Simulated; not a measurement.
# The g tensor of Rb2MnF6, calculated

Wanted: g, the zero-field splitting and the hyperfine couplings of Rb2MnF6.

Method: DFT, PBE+U, plane-wave PAW, PAW set soft_2, collinear spin, scalar-relativistic.

### Step 1. Starting point

The structure is cubic, space group Fm-3m (No. 225). The conventional cell has a = 8.430 Å, b = 8.430 Å, c = 8.430 Å, α = 90.00°, β = 90.00°, γ = 90.00°. Rb has 12 F at 3.00 Å nearest. Nearest to Mn lie 6 F at 1.73 Å. Nearest to F lie 1 Mn at 1.73 Å and 4 Rb at 3.00 Å. Farther neighbours and most contacts between anions are not listed.

The structure is an entry of the Crystallography Open Database.

The primitive cell that is run holds one Mn ion, whose images are parallel to it.

### Step 2. Spin density and spin-orbit coupling

One collinear run gives the spin density, also at the nuclei; a second pass then couples the two spin channels by spin-orbit coupling for several directions of the moment, which gives orbital moments and direction energies. U = 4 eV on Mn is meant to offset the tendency of semilocal functionals to spread the spin.

The input, input.yaml:

```yaml
crystal:
  lattice:
    - [0.0, 4.215, 4.215]
    - [4.215, 0.0, 4.215]
    - [4.215, 4.215, 0.0]
  atoms:
    - { symbol: Rb, position: [0.75, 0.75, 0.75] }
    - { symbol: Rb, position: [0.25, 0.25, 0.25] }
    - { symbol: Mn, position: [0.0, 0.0, 0.0], spin: 3.0 }
    - { symbol: F, position: [0.795, 0.795, 0.205] }
    - { symbol: F, position: [0.205, 0.205, 0.795] }
    - { symbol: F, position: [0.795, 0.205, 0.795] }
    - { symbol: F, position: [0.205, 0.795, 0.795] }
    - { symbol: F, position: [0.205, 0.795, 0.205] }
    - { symbol: F, position: [0.795, 0.205, 0.205] }
magnetization:
  spin_polarized: true
kpoints:
  mp_grid: { grid: [4, 4, 4] }
scf:
  lower_state_search: "off"
  occupations: { method: fermi_dirac, width: 0.01 }
hamiltonian:
  xc: pbe
  hubbard: [{ species: Mn, l: d, u_eff: 4 }]
output:
  efg:
    contact_densities: true
    quadrupole_moments_barn: { Rb: 0.1335, Mn: 0.33 }
  forces: true
  eigenstates:
    nscf_kmesh: { grid: [4, 4, 4] }
    top_band: c73
    magnetocrystalline_anisotropy:
      directions:
# [... lines on directions and stored grids left out ...]
```

Run with:

```console
> dft run input.yaml --threads 2 --pin off --max-ram 5120MiB --backend cpu --events-out ev --progress --plain --runs-dir out
```

Numbers of over 12 decimals in the logs are rounded to 6 here.

Log:

```text
[...]
Rb: output.efg is read without spin–orbit coupling, which moves field gradients at and beside such atoms by some per cent and up to a factor of two; PAW files take it under magnetization.noncollinear and magnetization.spin_orbit
Engine: dft, x86_64-unknown-linux-gnu
Pseudopotentials: kind: paw
Pseudopotential: Rb, paw, valence charge 9, recommended cutoff 420 eV (normal), Rb.paw
Pseudopotential: Mn, paw, valence charge 15, recommended cutoff 420 eV (normal), Mn.paw
Pseudopotential: F, paw, valence charge 7, recommended cutoff 420 eV (normal), F.paw
Functional definition: PBE
  parameter kappa = 0.804
  parameter beta = 0.066725
  exchange = pbe_x(kappa = kappa, mu = beta*pi^2/3)
  correlation = pbe_c(beta = beta)
Crystal: 9 atoms, lattice volume = 149.769 Å³
Basis set: ecut = 420 eV, 2891 PW (Γ), exchange–correlation on 80×80×80 points (8 copies of the dense FFT grid, shifted against one another)
Bands: 48, of which v1, the nominal top of the filled ones, is band 38 counted from 1 (37 counted from 0)
Symmetry: 48 space group operations
Space group: Fm-3m (ITA 225), of the structure as read, at distance tolerance 5.3e-5 Å
Magnetic group: BNS 225.116 (UNI 1618), of the structure as read, at distance tolerance 5.3e-5 Å
k-points: 8 of 64
Non-local potential: Rb, projectors of the file, l = 0: 3, l = 1: 2, l = 2: 2
Non-local potential: Mn, projectors of the file, l = 0: 3, l = 1: 2, l = 2: 3, l = 3: 1
Non-local potential: F, projectors of the file, l = 0: 2, l = 1: 2, l = 2: 1
PAW form: soft (Blöchl's): semilocal exchange-correlation on the pseudo side does not see the compensation charge
PAW one-centre angular grid: Rb, 110 points (default); XC on 64 Gauss nodes
PAW one-centre angular grid: Mn, 590 points (default); XC on 64 Gauss nodes
PAW one-centre angular grid: F, 110 points (default); XC on 64 Gauss nodes
Initial density: superposition of atomic densities (chi_scale 0.1, normalization cell, long waves kept (reshape's long-wave potential 0.00 eV rms))
Starting moments: Σ|m| = 3 μB on 1 of 9 sites
Initial wavefunctions: pseudopotential atomic-orbital guess
Functional: x = pbe(κ = 0.804, μ = 0.219515), c = pbe(β = 0.066725)
SCF iter   1: F=—  HF=-15299.460672 eV  |F-HF|=—  |Δ(HF+E_count)|=         —  Δρ=1.40e-1 (↑1.14e-1 ↓1.40e-1)  dr2=9.33e1  dr2_m=6.59e-1  M=2.976 μB ∫|m|=3.300 μB  β_m=0.30  ethr=3.10e-3  ⟨swp⟩=7.4  Hψ=3272  notcnv=0
preconditioner: auto → Resta (q_TF=auto, 2.431 Å⁻¹)  ε∞=4.1  [insulator: Δε(μ)=0.037 eV  Ē_g=13.704 eV  σ=0.010 eV  W_gap=0.53  n_scr=26 (ndim 8)  ℏωp=24.1 eV  f_vac=0.094  D(μ)=5.14/eV (n_scr^D=50)  ε∞_Penn≈4.1]
spin=Collinear: Resta preconditioning applied to the charge; magnetization (m = ρ↑ − ρ↓) channel mixes plain (no charge-response kernel on spin).
SCF iter   2: F=—  HF=-15289.436119 eV  |F-HF|=—  |Δ(HF+E_count)|=    1.00e1  Δρ=4.99e-2 (↑4.31e-2 ↓4.99e-2)  dr2=9.99e0  dr2_m=3.27e-1  M=3.000 μB ∫|m|=3.309 μB  β_m=0.30  ethr=3.10e-3  ⟨swp⟩=4.0  Hψ=2141  notcnv=0  defer=35
Mixer restart at iter 2: flushing history
spin-set hold released at iteration 2 (the charge has settled, or the pull on large starting moments outlasts its swing): the magnetisation degrees of freedom join the quasi-Newton model from the next iteration; the mixer history was flushed
SCF iter   3: F=—  HF=-15288.102140 eV  |F-HF|=—  |Δ(HF+E_count)|=    1.33e0  Δρ=2.23e-2 (↑1.85e-2 ↓2.23e-2)  dr2=2.14e0  dr2_m=2.17e-1  M=3.000 μB ∫|m|=3.366 μB  β_m=0.39  ethr=3.10e-3  ⟨swp⟩=4.0  Hψ=1760  notcnv=0  defer=61
SCF iter   4: F=—  HF=-15288.037350 eV  |F-HF|=—  |Δ(HF+E_count)|=   6.48e-2  Δρ=1.11e-2 (↑9.87e-3 ↓1.11e-2)  dr2=7.17e-1  dr2_m=5.32e-2  M=3.000 μB ∫|m|=3.325 μB  β_m=0.56  ethr=2.86e-3  ⟨swp⟩=3.0  Hψ=1323  notcnv=0  defer=65
SCF iter   5: F=—  HF=-15287.988378 eV  |F-HF|=—  |Δ(HF+E_count)|=   4.90e-2  Δρ=3.62e-3 (↑3.62e-3 ↓3.25e-3)  dr2=7.07e-2  dr2_m=4.58e-3  M=3.000 μB ∫|m|=3.257 μB  β_m=0.71  ethr=9.56e-4  ⟨swp⟩=2.8  Hψ=1498  notcnv=0  defer=68
SCF iter   6: F=—  HF=-15287.985311 eV  |F-HF|=—  |Δ(HF+E_count)|=   3.07e-3  Δρ=1.84e-3 (↑1.69e-3 ↓1.84e-3)  dr2=1.54e-2  dr2_m=1.15e-3  M=3.000 μB ∫|m|=3.233 μB  β_m=0.79  ethr=9.43e-5  ⟨swp⟩=3.2  Hψ=1457  notcnv=0  defer=72
SCF iter   7: F=—  HF=-15287.986468 eV  |F-HF|=—  |Δ(HF+E_count)|=   1.16e-3  Δρ=6.87e-4 (↑3.54e-4 ↓6.87e-4)  dr2=2.67e-3  dr2_m=6.06e-5  M=3.000 μB ∫|m|=3.220 μB  β_m=0.90  ethr=2.05e-5  ⟨swp⟩=2.5  Hψ=1115  notcnv=0  defer=72
SCF iter   8: F=—  HF=-15287.986998 eV  |F-HF|=—  |Δ(HF+E_count)|=   5.30e-4  Δρ=3.14e-4 (↑2.75e-4 ↓3.14e-4)  dr2=4.99e-4  dr2_m=1.54e-6  M=3.000 μB ∫|m|=3.214 μB  β_m=0.95  ethr=3.56e-6  ⟨swp⟩=2.6  Hψ=1231  notcnv=0  defer=72
SCF iter   9: F=—  HF=-15287.987016 eV  |F-HF|=—  |Δ(HF+E_count)|=   1.86e-5  Δρ=1.21e-4 (↑1.04e-4 ↓1.21e-4)  dr2=8.52e-5  dr2_m=4.05e-7  M=3.000 μB ∫|m|=3.216 μB  β_m=0.97  ethr=6.66e-7  ⟨swp⟩=2.0  Hψ=1363  notcnv=0  defer=72
SCF iter  10: F=—  HF=-15287.987010 eV  |F-HF|=—  |Δ(HF+E_count)|=   6.57e-6  Δρ=3.26e-5 (↑3.26e-5 ↓2.84e-5)  dr2=6.24e-6  dr2_m=2.77e-8  M=3.000 μB ∫|m|=3.215 μB  β_m=0.99  ethr=1.14e-7  ⟨swp⟩=2.0  Hψ=895  notcnv=0  defer=72
SCF iter  11: F=—  HF=-15287.987009 eV  |F-HF|=—  |Δ(HF+E_count)|=   5.14e-7  Δρ=9.41e-6 (↑9.41e-6 ↓6.77e-6)  dr2=4.09e-7  dr2_m=4.02e-9  M=3.000 μB ∫|m|=3.215 μB  β_m=0.99  ethr=8.32e-9  ⟨swp⟩=2.0  Hψ=848  notcnv=0  defer=72
SCF iter  12: F=-15287.987009 eV  HF=-15287.987009 eV  |F-HF|=8.02e-10  |Δ(HF+E_count)|=   6.04e-8  Δρ=8.94e-7 (↑8.94e-7 ↓3.88e-7)  dr2=1.71e-9  dr2_m=3.75e-10  M=3.000 μB ∫|m|=3.215 μB  ethr=1.33e-10  ⟨swp⟩=16.9  Hψ=5868  notcnv=0
SCF 1 converged in 12 iterations: F = -15287.987009 eV  dr2 = 1.71e-9
  greatest PAW one-centre occupation: 1.000 electrons in one spin orbital (limit 2), on the Mn atom at site 2 (counted from 0), in its partial waves of l = 0
NSCF: frozen V_eff on 8 k-points
Magnetocrystalline anisotropy: 0 of 8 k-points coupled
Magnetocrystalline anisotropy: 8 of 8 k-points coupled
WARN: output.eigenstates.magnetocrystalline_anisotropy: its error can be most of it. The directions' energies differ by 6.72e-9 eV, and taking the induced magnetisation to first order in the spin–orbit coupling leaves an estimated error of 5.25e-8 eV. Compare self-consistent runs with magnetization.spin_orbit
SCF converged after 12 iterations
Magnetization: 3.0000 μB (39.0000 up, 36.0000 down)
Absolute magnetization: 3.2314 μB (∫|ρ↑−ρ↓|, with the PAW one-centre terms)
Spin contamination: 0.0238 ħ² per cell (⟨S²⟩ above its minimum at these occupations)
Per-site moments (μB) at R_I (Å): [(0.00245402, 1.239356), (0.00245402, 1.239356), (2.353653, 0.712862), (0.023748, 0.712862), (0.023748, 0.712861875), (0.023748, 0.712862), (0.023748, 0.712862), (0.023748, 0.712861875), (0.023748, 0.712861875)]
Free energy (F): -15287.987009 eV
Harris-Foulkes:  -15287.987009 eV  (|F-HF|=8.02e-10)
Internal energy: -15287.987009 eV  (E = F + TS)
E sigma→0 (E₀):  -15287.987009 eV
Fermi energy:    4.098991 eV
[...]
--- Forces (eV/Å), atoms counted from 1 ---
  atom   1  Rb     0.00000000     0.00000000     0.00000000
  atom   2  Rb     0.00000000     0.00000000    -0.00000000
  atom   3  Mn     0.00000000    -0.00000000    -0.00000000
  atom   4  F      0.00000000     0.00000000    -3.12347478
  atom   5  F      0.00000000    -0.00000000     3.12347478
  atom   6  F      0.00000000    -3.12347478    -0.00000000
  atom   7  F     -3.12347478     0.00000000    -0.00000000
  atom   8  F      0.00000000     3.12347478    -0.00000000
  atom   9  F      3.12347478     0.00000000    -0.00000000
  max |Σ_I F_I| component: 1.33e-15 eV/Å
--- PAW observables at the nuclei: V_zz in 10²¹ V/m², potentials from the cell's mean, atoms counted from 1 ---
  atom   1  Rb V_zz =    -0.000000   η = 0.0000   by run symmetry: forbidden   C_q = -0.0000 MHz
            electrostatic potential = -5304.868862 V   contact ρ = 361968.126305 e/Å³   contact ρ_s (e/Å³): all electrons +0.151142, valence +0.150683
  atom   2  Rb V_zz =    -0.000000   η = 0.0000   by run symmetry: forbidden   C_q = -0.0000 MHz
            electrostatic potential = -5304.868862 V   contact ρ = 361968.126305 e/Å³   contact ρ_s (e/Å³): all electrons +0.151142, valence +0.150683
  atom   3  Mn V_zz =    -0.000000   η = 0.0000   by run symmetry: forbidden   C_q = -0.0000 MHz
            electrostatic potential = -3022.105595 V   contact ρ = 87808.376489 e/Å³   contact ρ_s (e/Å³): all electrons -2.622149, valence +3.591322
[...]
atom   7  F  V_zz =   +11.081685   η = 0.0000   by run symmetry: allowed
            electrostatic potential = -736.020449 V   contact ρ = 3127.566977 e/Å³   contact ρ_s (e/Å³): all electrons +0.027291, valence +0.073011
  atom   8  F  V_zz =   +11.081685   η = 0.0000   by run symmetry: allowed
            electrostatic potential = -736.020449 V   contact ρ = 3127.566977 e/Å³   contact ρ_s (e/Å³): all electrons +0.027291, valence +0.073011
  atom   9  F  V_zz =   +11.081685   η = 0.0000   by run symmetry: allowed
            electrostatic potential = -736.020449 V   contact ρ = 3127.566977 e/Å³   contact ρ_s (e/Å³): all electrons +0.027291, valence +0.073011
--- Band table (eV; the first three rows and the last of 16) ---
[...]
Occupation matrices written to <dir>
```

Wall time 48 s (2 threads of Intel Xeon Platinum 8488C (Sapphire Rapids), shared host); peak memory 0.67 GiB.

The cell carries 3.00 μB, S = 3/2 on each ion. Mn (atom 3) has 6 F at 1.73 Å round it and 2.35 μB in its sphere.

The spin-orbit pass, by direction of the magnetisation (its table summed over the atoms):

| direction | energy (meV) | orbital moment (μB) | on atom 3 (μB) |
| --- | --- | --- | --- |
| [1 0 0] | 0.0000 | -0.0118 | -0.0182 |
| [0 1 0] | 0.0000 | -0.0118 | -0.0182 |
| [0 0 1] | 0.0000 | -0.0118 | -0.0182 |
| [1 1 0] | 0.0000 | -0.0118 | -0.0182 |
| [1 0 1] | 0.0000 | -0.0118 | -0.0182 |
| [0 1 1] | 0.0000 | -0.0118 | -0.0182 |
| [1 1 1] | 0.0000 | -0.0118 | -0.0182 |

With g(n) = 2.0023 + L(n)/S, L and S summed over the cell's ions (S = 3/2), fitted to a symmetric tensor and averaged over the point group, the principal values are:

g = 1.9945, isotropic.

The direction energies per ion, fitted to a tensor and divided by S(S − 1/2), give D = 0.

Contact couplings, A_iso = (4μ₀/3h) μB g_N μN ρ_s(0)/2S, with the ion's S:

| atom | nucleus | atoms with this value | A_iso (MHz) |
| --- | --- | --- | --- |
| 3 | ⁵⁵Mn | 1 | -143.0 |
| 1 | ⁸⁷Rb | 2 | 10.9 |
| 4 | ¹⁹F | 6 | 5.7 |

The ion's own value rests on core polarisation and comes out too small in this program at this level.

### Step 3. Cost against result

No level is known beforehand to be right for these quantities, so the functional, U, numerical settings and the positions are varied. All functionals run on PAW datasets made for PBE.

Times are on 2 threads of Intel Xeon Platinum 8488C (Sapphire Rapids), shared host.

| run | mesh | time | moment (μB) | g₁ | g₂ | g₃ | D (MHz) | A_iso ⁵⁵Mn (MHz) | A_iso ⁸⁷Rb (MHz) |
| --- | --- | --- | --- | --- | --- | --- | --- | --- | --- |
| PBE+U Mn 4 eV | 4×4×4 | 48 s | 3.00 | 1.9945 | 1.9945 | 1.9945 | 0 | -143.0 | 10.9 |
| PBE | 4×4×4 | 47 s | 3.00 | 1.9940 | 1.9940 | 1.9940 | 0 | -139.4 | 12.9 |
| r2SCAN | 4×4×4 | 27 s | 3.00 | 1.9954 | 1.9954 | 1.9954 | 0 | -118.0 | 10.6 |
| PBE+U Mn 4 eV, relaxed positions | 4×4×4 | 48 s | 3.00 | 1.9940 | 1.9940 | 1.9940 | 0 | -143.6 | 6.7 |
| PBE+U Mn 4 eV, cutoff 350 eV | 4×4×4 | 45 s | 3.00 | 1.9944 | 1.9944 | 1.9944 | 0 | -142.7 | 10.9 |
| PBEsol+U Mn 4 eV | 4×4×4 | 46 s | 3.00 | 1.9941 | 1.9941 | 1.9941 | 0 | -146.9 | 11.8 |

### Step 4. A run with a fault

One setting is now spoilt on purpose, to see whether the program objects and how far the results move.

input.yaml, as its differences from that of step 2:

```diff
@@ -21,3 +21,3 @@
   lower_state_search: "off"
-  occupations: { method: fermi_dirac, width: 0.01 }
+  occupations: { method: fermi_dirac, width: 0.4 }
 hamiltonian:
```

Log:

```text
[...]
band count auto-derived: 54 (N_el = 75.0; filled up to band 38; 48 by the electrons, moments and atoms)
[...]
Crystal: 9 atoms, lattice volume = 149.769 Å³
Basis set: ecut = 420 eV, 2891 PW (Γ), exchange–correlation on 80×80×80 points (8 copies of the dense FFT grid, shifted against one another)
Bands: 54, of which v1, the nominal top of the filled ones, is band 38 counted from 1 (37 counted from 0)
Symmetry: 48 space group operations
[...]
k-points: 8 of 64
[...]
Starting moments: Σ|m| = 3 μB on 1 of 9 sites
[...]
SCF iter   1: F=—  HF=-15301.502745 eV  |F-HF|=—  |Δ(HF+E_count)|=         —  Δρ=1.98e-1 (↑1.25e-1 ↓1.98e-1)  dr2=1.51e2  dr2_m=2.81e0  M=1.230 μB ∫|m|=1.681 μB  β_m=0.30  ethr=3.10e-3  ⟨swp⟩=7.3  Hψ=3870  notcnv=0
[...]
--- Forces (eV/Å), atoms counted from 1 ---
  atom   1  Rb     0.00000000    -0.00000000    -0.00000000
  atom   2  Rb     0.00000000     0.00000000     0.00000000
  atom   3  Mn     0.00000000     0.00000000     0.00000000
  atom   4  F     -0.00000000     0.00000000    -3.13730741
  atom   5  F     -0.00000000     0.00000000     3.13730741
  atom   6  F      0.00000000    -3.13730741    -0.00000000
  atom   7  F     -3.13730741     0.00000000     0.00000000
  atom   8  F     -0.00000000     3.13730741    -0.00000000
  atom   9  F      3.13730741     0.00000000    -0.00000000
  max |Σ_I F_I| component: 4.44e-16 eV/Å
[...]
atom   1  Rb V_zz =    +0.000000   η = 0.0000   by run symmetry: forbidden   C_q = +0.0000 MHz
[...]
atom   2  Rb V_zz =    +0.000000   η = 0.0000   by run symmetry: forbidden   C_q = +0.0000 MHz
[...]
atom   3  Mn V_zz =    +0.000000   η = 0.0000   by run symmetry: forbidden   C_q = +0.0000 MHz
[...]
--- Band table (eV; the first three rows and the last of 16) ---
[...]
Occupation matrices written to <dir>
[key lines of the parts left out:]
SCF converged after 12 iterations
Magnetization: 2.9924 μB (38.9962 up, 36.0038 down)
Free energy (F): -15287.996098 eV
Fermi energy:    4.201059 eV
```

Elapsed: 47 s, on 2 threads; peak memory 0.62 GiB; 91 s of CPU time.

The run ends with a warning (anisotropy in doubt, gradients without spin orbit), and it is unsound (the smearing spills electrons over the gap and shrinks the moment): g averages 1.9946 against 1.9945 and A_iso on Mn (atom 3) is -143.1 MHz against -143.0. The fix: use a width of about 0.01 eV.

### Step 5. What came out

- spin: S = 3/2 on Mn (as for Mn⁴⁺ d³), 6 F at 1.73 Å
- g: 1.9945 (isotropic)
- D: 0
- A_iso on Mn, atom 3: -143.0 MHz (⁵⁵Mn)
- A_iso on Rb, atom 1: 10.9 MHz (⁸⁷Rb), unsettled: 6.7 to 12.9 over the runs
- A_iso on F, atom 4: 5.7 MHz (¹⁹F), unsettled: 2.1 to 19.5 over the runs

What this shows: As a paramagnet of local spins, Rb2MnF6 has S = 3/2 on each ion and g = 1.9945 (isotropic), with D = 0 by symmetry (PBE+U Mn 4 eV); the run puts the contact coupling on Mn at -143 MHz. The shift is negative: in a shell less than half full the orbital moment opposes the spin. The mean g shift is -0.008 at U = 0 eV and -0.008 at U = 4 eV. The run with cutoff 350 eV moves g by less than 0.0001. Over the levels the principal g values move by up to 0.0014. Relaxing moves the coupling on Rb (atom 1) from 10.9 to 6.7 MHz, so it isn't settled. The ion's own sphere gives a mean shift of -0.012 against -0.008 for the cell: the other atoms hold an orbital moment of opposite sign that cancels part of the ion's. Relaxing the positions moves the mean g by -0.0005. Forces of up to 3.1 eV/Å remain on the given positions, so the site's shape, and with it g and the couplings, may be off. Orbital moments are counted in the atomic spheres alone. The contact coupling of a d ion comes from core polarisation, which the runs underestimate, at times by more than half, by the functional and perhaps by the program's treatment of the core; the orbital part of the hyperfine coupling isn't included. The parallel pattern is a device, not a claim about the crystal's order. In it the couplings also hold the fields sent by neighbouring ions, which cancel in part in other patterns, so they aren't those of a dilute ion.

[Logs are printed without paths, hosts, clocks, repeated set-up lines and the standing remarks that a program may print on its own settings, such as how far it seeks lower states.]

[Hosts, paths, dates, database ids (printed as entryN), source tags and the programs' standing remarks are cut or masked in the printed files.]

[A later check with an all-electron program, on Mn²⁺ in one crystal, gave about the same coupling, so for Mn the shortfall against experiment is probably not the program's treatment of the core; other ions were not checked so.]
